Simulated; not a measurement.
# Levels of theory for the phonons of BePd (Pm-3m), part 2 of 3

Which level is worth its cost for the vibrations of BePd (Pm-3m)?

DFT PBEsol, scalar-relativistic, plane waves, PAW (the session's first sound run).

So far. Step 3 (Relaxing to small forces for the phonons): The forces vanish by symmetry and the pressure is -0.003 GPa, within the tolerances set. The cell now holds 10.95 Å³/atom.

**4. Phonons at this level, cutoff 420 eV, level PBEsol, PAW**

Phonons at the base level, against which the other rungs are read.

File input.yaml:

```yaml
crystal:
  lattice:
    - [2.7976391317, 0.0, 0.0]
    - [0.0, 2.7976391317, 0.0]
    - [0.0, 0.0, 2.7976391317]
  atoms:
    - { symbol: Be, position: [0.0, 0.0, 0.0] }
    - { symbol: Pd, position: [0.5, 0.5, 0.5] }
kpoints:
  mp_grid: { grid: [16, 16, 16] }
hamiltonian:
  xc: pbesol
scf:
  occupations: { method: methfessel_paxton, width: 0.15 }
output:
  eigenvalues: true
phonons:
  method: dfpt
  qmesh: [2, 2, 2]
  temperatures: { t_max: 1000, t_step: 50 }
  qpath:
    path:
      - [[0.0, 0.0, 0.0], [0.0, 0.5, 0.0], [0.5, 0.5, 0.0], [0.0, 0.0, 0.0], [0.5, 0.5, 0.5], [0.0, 0.5, 0.0]]
      - [[0.5, 0.5, 0.5], [0.5, 0.5, 0.0]]
    npoints: 10
```

Launch:

```bash
$ dft run input.yaml --threads 4 --pin off --max-ram 7168MiB --backend cpu --events-out ev --progress --plain --runs-dir out
```

Numbers of over 12 decimals in the logs are rounded to 6 here.

The log of the run:

```text
[...]
Crystal: 2 atoms, lattice volume = 21.897 Å³
Basis set: ecut = 420 eV, 437 PW (Γ), exchange–correlation on 40×40×40 points (8 copies of the dense FFT grid, shifted against one another)
Bands: 14, of which v1, the nominal top of the filled ones, is band 10 counted from 1 (9 counted from 0)
Symmetry: 48 space group operations
k-points: 165 of 4096
[...]
SCF iter   1: F=—  HF=-6998.250432 eV  |F-HF|=—  |Δ(HF+E_count)|=         —  Δρ=8.92e-3  dr2=1.75e-2  ethr=1.77e-3  ⟨swp⟩=5.0  Hψ=12965  notcnv=0
[...]
SCF iter   6: F=-6998.246168 eV  HF=-6998.246168 eV  |F-HF|=2.73e-12  |Δ(HF+E_count)|=  2.65e-10  S|Δr|=    0.00e0  Δρ=1.42e-7  dr2=2.60e-12  ethr=1.00e-12  ⟨swp⟩=5.8  Hψ=9943  notcnv=0
SCF 1 converged in 6 iterations: F = -6998.246168 eV  dr2 = 2.60e-12
[...]
SCF iter   3: F=-6998.246168 eV  HF=-6998.246168 eV  |F-HF|=9.09e-13  |Δ(HF+E_count)|=  9.09e-13  S|Δr|=    0.00e0  Δρ=7.84e-8  dr2=6.66e-13  ethr=1.00e-12  ⟨swp⟩=1.0  Hψ=5280  notcnv=0
SCF 2 converged in 3 iterations: F = -6998.246168 eV  dr2 = 6.66e-13
phonons: the bands overlap, so this run is a metal and interpolates without the dipole-dipole term. If the crystal is really an insulator or semiconductor, its LO-TO splitting is missing
NSCF: frozen V_eff on 165 k-points
[...]
DFPT response loops at q = (0, 0, 0) (fractional): preconditioner auto → Kerker (q_TF=auto, 2.687 Å⁻¹) (partly filled bands, converged f_vac=0.000); β = 1.00, the filter's whole step (`scf.mixing.beta` (0.50) is not read by the response loops under this deck's `scf.mixing.preconditioner`; to damp them name `kerker` or `kerker_dos`, under which they read `scf.mixing.beta`, and type it under 1.00, their step now; both keys bind the ground state too); Broyden in place of MSR1
[...]
SCF converged after 6 iterations
[...]
Free energy (F): -6998.246168 eV
[...]
Internal energy: -6998.245379 eV  (E = F + TS)
E sigma→0 (E₀):  -6998.245971 eV
Entropy (-TS):   -0.000789 eV (-0.395 meV/atom)
Fermi energy:    17.175830 eV
[...]
--- Band table (eV; the first three rows and the last of 165) ---
  k-point 0: bands = [... 6 lower, 11.4344, 14.8024, 14.8024, 14.8024, 22.5568, 22.5568, 22.5568, 31.5395]
  k-point 1: bands = [... 6 lower, 11.4750, 14.7238, 14.7238, 14.8078, 22.2592, 22.7044, 22.7044, 31.4018]
  k-point 2: bands = [... 6 lower, 11.5918, 14.5115, 14.5115, 14.8235, 21.4998, 23.1249, 23.1249, 31.0233]
  k-point 164: bands = [... 6 lower, 10.6298, 15.9432, 15.9432, 21.9758, 22.7696, 22.7696, 22.7696, 23.9996]
--- Phonons (Γ-DFPT): 2 representative perturbations + reference (Σ response iterations 6) ---
  ASR residual: 1.490e-4 → 0.000e0 eV/Å²; symmetrization residual: 8.088e-7 eV/Å²
  ASR residual per site (eV/Å²): 8.38e-5 1.49e-4
  Γ frequencies (cm⁻¹): 0.00 0.00 0.00 379.68 379.68 379.68
--- Phonons (arbitrary-q DFPT): 4 irreducible q on the 2×2×2 mesh ---
  q = [0.0000, 0.0000, 0.0000] (star 1, of the zone-centre solve; hermiticity 3.67e-7, symmetrization 2.83e-12): -0.00 -0.00 0.00 379.68 379.68 379.68
  q = [0.0000, 0.0000, -0.5000] (star 3, 4 solved perturbations in 2268 linear systems a pass and spin channel, the states on 729 of 4096 k-point pairs; hermiticity 2.61e-8, symmetrization 1.43e-8): 108.06 108.06 218.18 418.77 418.77 465.58
[...]
q = [-0.5000, -0.5000, -0.5000] (star 1, 2 solved perturbations on 405 of 4096 k-point pairs; hermiticity 3.67e-10, symmetrization 1.83e-10): 182.25 182.25 182.25 414.97 414.97 414.97
  sum rule: each row above includes the acoustic sum rule's correction from the zone centre's row sums; it moved no ω² by more than (1.59 cm⁻¹)²
  mesh force constants: q→R imaginary residual 1.41e-17; ASR residual 1.490e-4 → 0.000e0 eV/Å²; symmetrization residual 5.329e-15 eV/Å²
  interpolated dispersion: 62 rows × 6 modes
  density of states and harmonic sums: on the 22×22×22 q-mesh, interpolated from the force constants of a 2×2×2 supercell (no non-analytic term)
  largest difference from the sums on the solved wave vectors: F 5.91e-2 eV, S 9.14e-5 and C_V 3.23e-5 eV/K
  zero-point energy: 0.101351 eV/cell   skipped modes (ω ≤ 0): 3   left out of the sums: 4.70e-5 of the cell's modes: C_V's classical limit lies that fraction below 3 k_B per atom; for a crystal, a wire or a layer, F and S can be off by more, and a phonons.interpolated_qmesh denser along its periods is the remedy for the sampling
```

Run time: 43 s. Hardware: 4 threads of Arm Neoverse V1, shared host; peak memory 0.84 GiB.

Numbers from this step:

* sum-rule residual before enforcement: 1.49e-4 eV/Å²
* lowest frequency on the path: 0 cm⁻¹
* point group: m-3m
* highest frequency on the path or at a solved wavevector: 465.6 cm⁻¹
* mean frequency: 272.5 cm⁻¹
* highest optical mode at the zone centre (no LO-TO term): 379.7 cm⁻¹
* lowest optical zone-centre mode: 379.7 cm⁻¹
* lowest mode on the q mesh (acoustic modes at Γ apart): 108.1 cm⁻¹
* edges of the widest gap between branches, on path and mesh: 218.2, 363.7 cm⁻¹

Patterns of degenerate modes are one choice out of their space. Modes at Γ, with each element's share of the kinetic energy:

```tsv
mode	frequency (cm⁻¹)	symmetry	Be %	Pd %
1	0.0	acoustic	8	92
2	0.0	acoustic	8	92
3	0.0	acoustic	8	92
4	379.7	T1u	92	8
5	379.7	T1u	92	8
6	379.7	T1u	92	8
```

Displacements in mode 4 (379.7 cm⁻¹), the largest set to 1:
```
Be1  0.00  1.00  0.05
Pd2  0.00 -0.08  0.00
```

Interpolated from a 2×2×2 q mesh, rough between the solved points. Phonon branches along the path, in cm⁻¹:

```tsv
point	branch 1	branch 2	branch 3	branch 4	branch 5	branch 6
Γ	0	0	0	380	380	380
halfway	80	80	156	399	399	424
X	108	108	218	419	419	466
halfway	108	147	194	392	396	419
M	108	159	159	364	375	375
halfway	95	131	169	396	402	416
Γ	0	0	0	380	380	380
halfway	144	144	158	398	403	403
R	182	182	182	415	415	415
halfway	137	158	185	388	398	406
X	108	108	218	419	419	466
jump to R	182	182	182	415	415	415
halfway	150	176	176	390	394	394
M	108	159	159	364	375	375
```

The phonon branches as a text plot (rows in cm⁻¹):

```
    456 |     *****                                    ***
    436 |    *     *                                  *
    417 |   * *****        ****              *****   * ****
    398 | ****     ***   ********   *********    ******    ***
    378 |***        *******     ****                *         ***
    359 |              **                                       *
    340 |
    320 |
    301 |
    281 |
    262 |
    243 |
    223 |      ***                                      **
    204 |     *   **                                  **
    184 |    *      **    ***               **********    ****
    165 |   *        *****   *          *****    ****      ** ***
    146 |          **     *** *        **          ***       *
    126 |         *          * *     ***             ***      **
    107 |  *  *************** *     ***                ***      *
     87 |   **               ****
     68 | *                    **   *
     49 |  *                    ** *
     29 |**                      * *
     10 |*                        *
         Γ      X      M          Γ            R        X|R     M
```

Acoustic zeros apart, the lowest mode solved is real, 108 cm⁻¹.

**5. Relaxation at the next level, cutoff 420 eV, level LDA, PAW**

LDA is the simplest rung. It overbinds, so a smaller cell is to be expected. The cell is relaxed at this level first, starting from the base cell; the level goes from PBEsol, PAW to LDA, PAW.

This step: DFT LDA, scalar-relativistic, plane waves, PAW.

input.yaml, the sections that differ from step 4:

```yaml
hamiltonian:
  xc: lda
output:
  forces: true
  stress: true
  eigenvalues: true
relax:
  adjacent_minimum: "off"
  f_tol: 0.001
  max_steps: 60
  cell: { stress_tol: 0.01 }
# crystal, kpoints, scf: as in step 4
# phonons: removed
```

The log of the run:

```text
[...]
Crystal: 2 atoms, lattice volume = 21.897 Å³
Basis set: ecut = 420 eV, 437 PW (Γ)
Bands: 14, of which v1, the nominal top of the filled ones, is band 10 counted from 1 (9 counted from 0)
Symmetry: 48 space group operations
[...]
k-points: 165 of 4096
[...]
k-point 164: bands = [... 6 lower, 10.8323, 16.3576, 16.3576, 22.5611, 23.2707, 23.2707, 23.2707, 24.5578]
--- Relaxed structure (4 steps of the walk, 4 accepted, 1 SCFs on fresh bases) ---
[...]
cell:  # Å, volume = 21.3134 Å³
    - [2.772582, 0, 0]
    - [0, 2.772582, 0]
    - [0, 0.0, 2.772582]
  atoms:
    - { symbol: Be, position: [0, 0, 0] }
    - { symbol: Pd, position: [0.5, 0.5, 0.5] }
[key lines of the parts left out:]
SCF converged after 5 iterations
Free energy (F): -6934.087267 eV
Fermi energy:    17.602668 eV
P = ⅓ Tr σ = -0.0004 GPa (-0.004 kbar)
```

The job ended after 4.1 s (4 threads; peak memory 0.35 GiB; 14 s of CPU time).

Relaxation path:

```tsv
step	energy less that of the first step (eV)	largest force component (eV/Å)	pressure (GPa)	volume (Å³)
1	0.0000	0.0000	-5.22	21.90
2	-0.0096	0.0000	0.94	21.22
3	-0.0099	0.0000	-0.05	21.32
4	-0.0099	0.0000	0.00	21.31
5*	-0.0097	0.0000	0.00	21.31
```

Relaxation steps marked * repeat the geometry before them on a plane-wave basis chosen anew for their cell, so energy and pressure can jump there.

Forces are held to the 48 operations that the run works with; a distortion that breaks them can't arise in this run.

```tsv
conventional cell, symmetrised	before	after	change
a (Å)	2.798	2.773	-0.9 %
b (Å)	2.798	2.773	-0.9 %
c (Å)	2.798	2.773	-0.9 %
volume (Å³/atom)	10.95	10.66	-2.7 %
```

Final coordinates:

```xyz
2
Lattice="2.7726 0.0000 0.0000 0.0000 2.7726 0.0000 0.0000 0.0000 2.7726" Properties=species:S:1:pos:R:3 pbc="T T T"
Be    0.0000    0.0000    0.0000
Pd    1.3863    1.3863    1.3863
```

Numbers from this step:

* pressure: -4.11e-4 GPa
* volume per atom: 10.66 Å³

The volume is 10.66 Å³/atom, -2.7 % against the base level.

**6. Phonons at this level, cutoff 420 eV, level LDA, PAW**

Phonons at this level's own cell.

File input.yaml:

```yaml
crystal:
  lattice:
    - [2.7725819457, 0.0, 0.0]
    - [0.0, 2.7725819457, 0.0]
    - [0.0, 0.0, 2.7725819457]
  atoms:
    - { symbol: Be, position: [0.0, 0.0, 0.0] }
    - { symbol: Pd, position: [0.5, 0.5, 0.5] }
kpoints:
  mp_grid: { grid: [16, 16, 16] }
hamiltonian:
  xc: lda
scf:
  occupations: { method: methfessel_paxton, width: 0.15 }
output:
  eigenvalues: true
phonons:
  method: dfpt
  qmesh: [2, 2, 2]
  temperatures: { t_max: 1000, t_step: 50 }
  qpath:
    path:
      - [[0.0, 0.0, 0.0], [0.0, 0.5, 0.0], [0.5, 0.5, 0.0], [0.0, 0.0, 0.0], [0.5, 0.5, 0.5], [0.0, 0.5, 0.0]]
      - [[0.5, 0.5, 0.5], [0.5, 0.5, 0.0]]
    npoints: 10
```

The log of the run:

```text
[...]
Crystal: 2 atoms, lattice volume = 21.313 Å³
Basis set: ecut = 420 eV, 437 PW (Γ), exchange–correlation on 40×40×40 points (8 copies of the dense FFT grid, shifted against one another)
Bands: 14, of which v1, the nominal top of the filled ones, is band 10 counted from 1 (9 counted from 0)
Symmetry: 48 space group operations
k-points: 165 of 4096
[...]
k-point 164: bands = [... 6 lower, 10.8323, 16.3576, 16.3576, 22.5611, 23.2707, 23.2707, 23.2707, 24.5578]
[...]
ASR residual: 7.222e-6 → 0.000e0 eV/Å²; symmetrization residual: 8.229e-7 eV/Å²
  ASR residual per site (eV/Å²): 5.41e-7 7.22e-6
  Γ frequencies (cm⁻¹): 0.00 0.00 0.00 384.64 384.64 384.64
--- Phonons (arbitrary-q DFPT): 4 irreducible q on the 2×2×2 mesh ---
[...]
interpolated dispersion: 62 rows × 6 modes
[...]
[key lines of the parts left out:]
SCF converged after 7 iterations
Free energy (F): -6934.087269 eV
Fermi energy:    17.602668 eV
```

Run time: 43 s. Hardware: 4 threads; peak memory 0.83 GiB; 2.7 min of CPU time.

The highest optical mode at the zone centre (no LO-TO term) is 384.6 cm⁻¹, +5.0 cm⁻¹ against the base run, at a volume -2.7 % from the base. Acoustic zeros apart, the lowest mode solved is real, 109 cm⁻¹.

**7. Relaxation at the next level, cutoff 1800 eV, level BLYP, NC**

BLYP is a GGA built for molecules and tends to give solids large cells. Norm-conserving potentials are used, which need a higher cutoff. The cell is relaxed at this level first, starting from the base cell; the level goes from PBEsol, PAW to BLYP, NC, with a cutoff of 1800 eV. More than one thing changes, so a shift can't be laid on one alone.

This step: DFT BLYP, scalar-relativistic, plane waves, norm-conserving pseudopotentials.

File input.yaml:

```yaml
crystal:
  lattice:
    - [2.7976391317, 0.0, 0.0]
    - [0.0, 2.7976391317, 0.0]
    - [0.0, 0.0, 2.7976391317]
  atoms:
    - { symbol: Be, position: [0.0, 0.0, 0.0] }
    - { symbol: Pd, position: [0.5, 0.5, 0.5] }
kpoints:
  mp_grid: { grid: [16, 16, 16] }
hamiltonian:
  xc: blyp
  pseudopotentials: { kind: nc }
scf:
  occupations: { method: methfessel_paxton, width: 0.15 }
output:
  forces: true
  stress: true
  eigenvalues: true
relax:
  adjacent_minimum: "off"
  f_tol: 0.001
  max_steps: 60
  cell: { stress_tol: 0.01 }
```

The log of the run:

```text
[...]
Crystal: 2 atoms, lattice volume = 21.897 Å³
Basis set: ecut = 1800 eV, 3791 PW (Γ), exchange–correlation on 80×80×80 points (8 copies of the dense FFT grid, shifted against one another)
Bands: 15, of which v1, the nominal top of the filled ones, is band 11 counted from 1 (10 counted from 0)
Symmetry: 48 space group operations
[...]
k-points: 165 of 4096
[...]
k-point 164: bands = [... 7 lower, 10.4716, 15.1863, 15.1863, 20.8252, 21.9942, 21.9942, 21.9942, 22.8326]
--- Relaxed structure (5 steps of the walk, 5 accepted, 2 SCFs on fresh bases) ---
[...]
cell:  # Å, volume = 23.5913 Å³
    - [2.868032, 0, 0]
    - [0, 2.868032, 0]
    - [0, 0, 2.868032]
  atoms:
    - { symbol: Be, position: [0, 0, 0] }
    - { symbol: Pd, position: [0.5, 0.5, 0.5] }
[key lines of the parts left out:]
SCF converged after 5 iterations
Free energy (F): -4074.628768 eV
Fermi energy:    16.416204 eV
P = ⅓ Tr σ = -0.0000 GPa (-0.000 kbar)
```

Run time: 46 s. Hardware: 4 threads; peak memory 0.65 GiB.

The steps of the relaxation:

```tsv
step	energy less that of the first step (eV)	largest force component (eV/Å)	pressure (GPa)	volume (Å³)
1	0.0000	0.0000	13.70	21.90
2	-0.0666	0.0000	-1.03	23.75
3	-0.0672	0.0000	-0.13	23.61
4	-0.0672	0.0000	0.00	23.59
5*	-0.0676	0.0000	0.02	23.59
6	-0.0676	0.0000	0.00	23.59
7*	-0.0676	0.0000	0.00	23.59
```

Relaxation steps marked * repeat the geometry before them on a plane-wave basis chosen anew for their cell, so energy and pressure can jump there.

The run keeps the 48 symmetry operations that it works with, so distortions that break them were not tested.

```tsv
conventional cell, symmetrised	before	after	change
a (Å)	2.798	2.868	+2.5 %
b (Å)	2.798	2.868	+2.5 %
c (Å)	2.798	2.868	+2.5 %
volume (Å³/atom)	10.95	11.80	+7.7 %
```

The relaxed structure:

```xyz
2
Lattice="2.8680 0.0000 0.0000 0.0000 2.8680 0.0000 0.0000 0.0000 2.8680" Properties=species:S:1:pos:R:3 pbc="T T T"
Be    0.0000    0.0000    0.0000
Pd    1.4340    1.4340    1.4340
```

The volume is 11.80 Å³/atom, +7.7 % against the base level.

The cell grew by 7.7 % in volume.

**8. Phonons at this level, cutoff 1800 eV, level BLYP, NC**

Phonons at this level's own cell.

input.yaml, the sections that differ from step 7:

```yaml
crystal:
  lattice:
    - [2.8680322094, 0.0, 0.0]
    - [0.0, 2.8680322094, 0.0]
    - [0.0, 0.0, 2.8680322094]
  atoms:
    - { symbol: Be, position: [0.0, 0.0, 0.0] }
    - { symbol: Pd, position: [0.5, 0.5, 0.5] }
output:
  eigenvalues: true
phonons:
  method: dfpt
  qmesh: [2, 2, 2]
  temperatures: { t_max: 1000, t_step: 50 }
  qpath:
    path:
      - [[0.0, 0.0, 0.0], [0.0, 0.5, 0.0], [0.5, 0.5, 0.0], [0.0, 0.0, 0.0], [0.5, 0.5, 0.5], [0.0, 0.5, 0.0]]
      - [[0.5, 0.5, 0.5], [0.5, 0.5, 0.0]]
    npoints: 10
# kpoints, hamiltonian, scf: as in step 7
# relax: removed
```

The log of the run:

```text
[...]
Crystal: 2 atoms, lattice volume = 23.591 Å³
Basis set: ecut = 1800 eV, 4067 PW (Γ), exchange–correlation on 80×80×80 points (8 copies of the dense FFT grid, shifted against one another)
Bands: 15, of which v1, the nominal top of the filled ones, is band 11 counted from 1 (10 counted from 0)
Symmetry: 48 space group operations
k-points: 165 of 4096
[...]
k-point 164: bands = [... 7 lower, 10.4716, 15.1863, 15.1863, 20.8252, 21.9942, 21.9942, 21.9942, 22.8326]
[...]
ASR residual: 7.110e-5 → 0.000e0 eV/Å²; symmetrization residual: 1.594e-6 eV/Å²
  ASR residual per site (eV/Å²): 7.74e-6 7.11e-5
  Γ frequencies (cm⁻¹): 0.00 0.00 0.00 289.29 289.29 289.29
--- Phonons (arbitrary-q DFPT): 4 irreducible q on the 2×2×2 mesh ---
[...]
interpolated dispersion: 62 rows × 6 modes
[...]
[key lines of the parts left out:]
SCF converged after 9 iterations
Free energy (F): -4074.628768 eV
Fermi energy:    16.416205 eV
```

Elapsed: 5.9 min, on 4 threads; peak memory 3.8 GiB; 23 min of CPU time.

Patterns of degenerate modes are one choice out of their space. Modes at Γ, with each element's share of the kinetic energy:

```tsv
mode	frequency (cm⁻¹)	symmetry	Be %	Pd %
1	0.0	acoustic	8	92
2	0.0	acoustic	8	92
3	0.0	acoustic	8	92
4	289.3	T1u	92	8
5	289.3	T1u	92	8
6	289.3	T1u	92	8
```

The highest optical mode at the zone centre (no LO-TO term) is 289.3 cm⁻¹, -90.4 cm⁻¹ against the base run, at a volume +7.7 % from the base. Acoustic zeros apart, the lowest mode solved is real, 77.3 cm⁻¹.

(Continued in part 3 of 3.)

[Logs are printed without paths, hosts, clocks, repeated set-up lines and the standing remarks that a program may print on its own settings, such as how far it seeks lower states.]

[Hosts, paths, dates, database ids (printed as entryN), source tags and the programs' standing remarks are cut or masked in the printed files.]
